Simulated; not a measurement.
# Band gap of CaHBr (layers cut from the bulk crystal) from density functionals to GW

Wanted: a ladder of band gaps for CaHBr (layers cut from the bulk crystal), cheapest first.

Program: an electronic-structure code. Level of theory: density functionals, hybrids and G0W0, plane waves, PAW. Results are calculated unless marked as measured.

This is a report of a sequence of runs, with most program output left out.

**1. Starting point**

The cell holds 6 atoms: 2 Br, 2 Ca and 2 H. Its edges and angles: a = 3.730 Å, b = 3.730 Å, c = 33.700 Å, α = 90.0°, β = 90.0°, γ = 90.0°. It derives from CaHBr. Vacuum lies along c.

The structure was relaxed with PBEsol-D3(BJ). At the settings of the band run the largest force is still 0.06 eV/Å. The runs that relaxed it are not among those shown. The Coulomb interaction is cut off across the vacuum.

**2. PBEsol on the 6×6×1 mesh**

Levels along a band path, at the cheap level, show where the edges lie and whether the meshes to come will hold them.

This step: DFT, PBEsol, plane waves, PAW; PAW set soft_1.

input.yaml reads:

```yaml
crystal:
  lattice:
    - [3.7297244495, 0.0, 0.0]
    - [0.0, 3.7297244495, 0.0]
    - [0.0, 0.0, 33.7]
  atoms:
    - { symbol: Br, position: [0.0, 0.5, 0.4221860455] }
    - { symbol: Ca, position: [0.5, 0.0, 0.4621029006] }
    - { symbol: H, position: [0.5, 0.5, 0.5] }
    - { symbol: H, position: [0.0, 0.0, 0.5] }
    - { symbol: Ca, position: [0.0, 0.5, 0.5378970994] }
    - { symbol: Br, position: [0.5, 0.0, 0.5778139545] }
  periodic: [true, true, false]
kpoints:
  mp_grid: { grid: [6, 6, 1] }
  band_path:
    path: [[0, 0, 0], [0.5, 0, 0], [0.5, 0.5, 0], [0, 0.5, 0], [0, 0, 0]]
    npoints: 10
hamiltonian:
  xc: pbesol
  pseudopotentials: { kind: paw, paw: { folder: soft_1 }, xc_functional: pbe }
scf:
  occupations: { method: fermi_dirac, width: 0.02 }
  n_extra_bands: 6
output:
  eigenvalues: true
  forces: true
  stress: true
  write_density: true
  write_potential: true
  elf: true
  volumetric_format: npy
```

The run is started by

```sh
dft run input.yaml --threads 2 --pin off --max-ram 92160MiB --backend cuda --events-out ev --progress --plain --runs-dir out --devices 1 --max-vram 13GiB
```

It took 7.5 s on 1 × NVIDIA H100 80GB HBM3 (shared by 6 runs) with 2 threads of AMD EPYC 7R13 (Zen 3), shared host; peak memory 1.1 GiB.

This step gave:

```yaml
filled_bands: 18
gap: 4.062 eV
valence_top_at: k = (0.100, 0.000, 0.000)
conduction_bottom_at: Γ
least_direct_gap: 4.077 eV
cell_height: 33.7 Å
thickness_between_outer_atoms: 5.245 Å
ionisation_potential_top_face: 6.759 eV
electron_affinity_top_face: 2.697 eV
```

The gap is indirect, with the least direct gap 0.014 eV higher.

**3. PBEsol+SOC on the 6×6×1 mesh**

Spin-orbit coupling can split or shift the edges; a non-collinear run measures by how much.

This step: DFT, PBEsol with spin-orbit coupling, plane waves, PAW; PAW set soft_1.

input.yaml reads:

```yaml
crystal:
  lattice:
    - [3.7297244495, 0.0, 0.0]
    - [0.0, 3.7297244495, 0.0]
    - [0.0, 0.0, 33.7]
  atoms:
    - { symbol: Br, position: [0.0, 0.5, 0.4221860455] }
    - { symbol: Ca, position: [0.5, 0.0, 0.4621029006] }
    - { symbol: H, position: [0.5, 0.5, 0.5] }
    - { symbol: H, position: [0.0, 0.0, 0.5] }
    - { symbol: Ca, position: [0.0, 0.5, 0.5378970994] }
    - { symbol: Br, position: [0.5, 0.0, 0.5778139545] }
  periodic: [true, true, false]
kpoints:
  mp_grid: { grid: [6, 6, 1] }
  band_path:
    path:
      - [0.0, 0.0, 0.0]
      - [0.5, 0.0, 0.0]
      - [0.5, 0.5, 0.0]
      - [0.0, 0.5, 0.0]
      - [0.1, 0.0, 0.0]
    npoints: 1
hamiltonian:
  xc: pbesol
  pseudopotentials: { kind: paw_fr, paw: { folder: soft_1 }, xc_functional: pbe }
scf:
  occupations: { method: fixed }
  n_extra_bands: 12
magnetization:
  noncollinear: true
  spin_orbit: true
output:
  eigenvalues: true
  forces: true
  stress: true
```

The job ended after 7.7 s (1 × NVIDIA H100 80GB HBM3 (shared by 6 runs) with 2 threads; peak memory 1.1 GiB; 8.6 s of CPU time).

This step gave:

```
gap                             : 4.059 eV
valence top at                  : k = (0.100, 0.000, 0.000)
conduction bottom at            : Γ
least direct gap                : 4.077 eV
cell height                     : 33.7 Å
thickness between outer atoms   : 5.245 Å
ionisation potential (top face) : 6.754 eV
electron affinity (top face)    : 2.696 eV
```

The gap is that of PBEsol.

**4. HSE06 on the 6×6×1 mesh**

The screened hybrid is the usual rung above semilocal functionals: a quarter of exact exchange, cut off beyond a few ångström.

This step: DFT, HSE06, plane waves, PAW; PAW set soft_1.

Edit input.yaml of step 3 so:

```diff
@@ -24,13 +24,8 @@
 hamiltonian:
-  xc: pbesol
-  pseudopotentials: { kind: paw_fr, paw: { folder: soft_1 }, xc_functional: pbe }
+  xc: hse06
+  pseudopotentials: { kind: paw, paw: { folder: soft_1 } }
 scf:
   occupations: { method: fixed }
-  n_extra_bands: 12
-magnetization:
-  noncollinear: true
-  spin_orbit: true
+  n_extra_bands: 6
 output:
   eigenvalues: true
-  forces: true
-  stress: true
```

Elapsed: 41 s, on 1 × NVIDIA H100 80GB HBM3 (shared by 6 runs) with 2 threads; peak memory 1.5 GiB; 40 s of CPU time.

Numbers from this step:

* gap: 5.447 eV
* valence top at: Γ
* conduction bottom at: Γ
* least direct gap: 5.447 eV
* ionisation potential (top face): 7.528 eV
* electron affinity (top face): 2.081 eV

The gap stands +1.38 eV against PBEsol.

**5. G0W0@PBEsol, 6×6×1 mesh, 557 empty bands, screening to 65 eV, PAW set soft_1 files**

G0W0 replaces the xc potential by the self-energy, built once from these orbitals. Only a window of levels is corrected, while the sums run over the empty bands that the input names. This step takes PAW set soft_1 files.

This step: G0W0 on PBEsol, plane waves, PAW; PAW set soft_1.

input.yaml reads:

```yaml
crystal:
  lattice:
    - [3.7297244495, 0.0, 0.0]
    - [0.0, 3.7297244495, 0.0]
    - [0.0, 0.0, 33.7]
  atoms:
    - { symbol: Br, position: [0.0, 0.5, 0.4221860455] }
    - { symbol: Ca, position: [0.5, 0.0, 0.4621029006] }
    - { symbol: H, position: [0.5, 0.5, 0.5] }
    - { symbol: H, position: [0.0, 0.0, 0.5] }
    - { symbol: Ca, position: [0.0, 0.5, 0.5378970994] }
    - { symbol: Br, position: [0.5, 0.0, 0.5778139545] }
  periodic: [true, true, false]
kpoints:
  mp_grid: { grid: [6, 6, 1] }
hamiltonian:
  xc: pbesol
  pseudopotentials: { kind: paw, paw: { folder: soft_1 }, xc_functional: pbe }
scf:
  occupations: { method: fixed }
  convergence: { dr2_threshold: 1.0e-10 }
gw:
  n_empty_bands: 557
  ecut_chi: 65.0
  qp_bands: [v2, c2]
  qp_kpoints: band_edges
  screening: { model: contour_deformation }
```

Elapsed: 67 s, on 1 × NVIDIA H100 80GB HBM3 (shared by 6 runs) with 2 threads; peak memory 2.6 GiB.

This step gave:

```yaml
bands_summed: 575
plane_waves_in_the_screening_matrix: 609
g0w0_gap_on_the_mesh: 7.041 eV
k_of_the_valence_top: 0, 0, 0
k_of_the_conduction_bottom: 0, 0, 0
starting_gap_on_the_mesh: 4.077 eV
least_direct_g0w0_gap_on_the_computed_points: 7.041 eV
```

The gap on the mesh goes from 4.08 eV to 7.04 eV, a correction of +2.96 eV. Between the two edge states, bare exchange in place of the xc potential would open the gap by 8.51 eV, and correlation takes back 5.55 eV.

**6. The ladder**

Times are wall times on 1 × NVIDIA H100 80GB HBM3 (shared by 6 runs) with 2 threads of AMD EPYC 7R13 (Zen 3), shared host, good to a factor of about two. G0W0 rows are gaps on the mesh, lowered by the amount that the mesh misses the start's edges, a rough step that assumes the same correction there, and left as they are where G0W0 moved an edge. Each GW time includes its own self-consistent start, and the row with a band path holds that path's cost.

| level | mesh | empty bands, cutoff | gap (eV) | least direct gap (eV) | time |
| --- | --- | --- | --- | --- | --- |
| PBEsol | 6×6×1 | - | 4.06 | 4.08 | 7.5 s |
| PBEsol+SOC | 6×6×1 | - | 4.06 | 4.08 | 7.7 s |
| HSE06 | 6×6×1 | - | 5.45 | 5.45 | 41 s |
| G0W0@PBEsol | 6×6×1 | 557, 65 eV | 7.03 | - | 67 s |

**7. Summary of results**

```json
{"PBEsol": "4.06 eV", "PBEsol+SOC": "4.06 eV", "HSE06": "5.45 eV", "G0W0@PBEsol": "7.03 eV (575 bands)", "how G0W0 is read": "gap on the mesh, lowered by the amount that the mesh misses the start's edges, a rough step that assumes the same correction there", "known limits": "not at the basis limit; coarse mesh for a sheet; no spin-orbit coupling"}
```

No functional comes within 0.25 eV of G0W0@PBEsol. Of the functionals, HSE06 lies nearest G0W0@PBEsol (−1.58 eV). Spin-orbit coupling changes the PBEsol gap by −0.004 eV; only rows marked SOC hold it. Bands and cutoff are finite, so the gap is not at the basis limit. The miss can reach some tenths of an eV and take either sign; the mesh is an error of its own. The mesh in the plane is coarse for a sheet; gap and any exciton binding can still move on denser ones.

[Paths, hosts, dates, memory and timing lines, banners, echoed tables and standing remarks are left out of the program output.]

[Logs are printed without paths, hosts, clocks, repeated set-up lines and the standing remarks that a program may print on its own settings, such as how far it seeks lower states.]

[Runs of the session that timed out or met a known fault of the program may be left out.]

[Cells called generated may have been cut or substituted from an entry of the Crystallography Open Database or the Materials Project.]

[Hosts, paths, dates, database ids (printed as entryN), source tags and the programs' standing remarks are cut or masked in the printed files.]
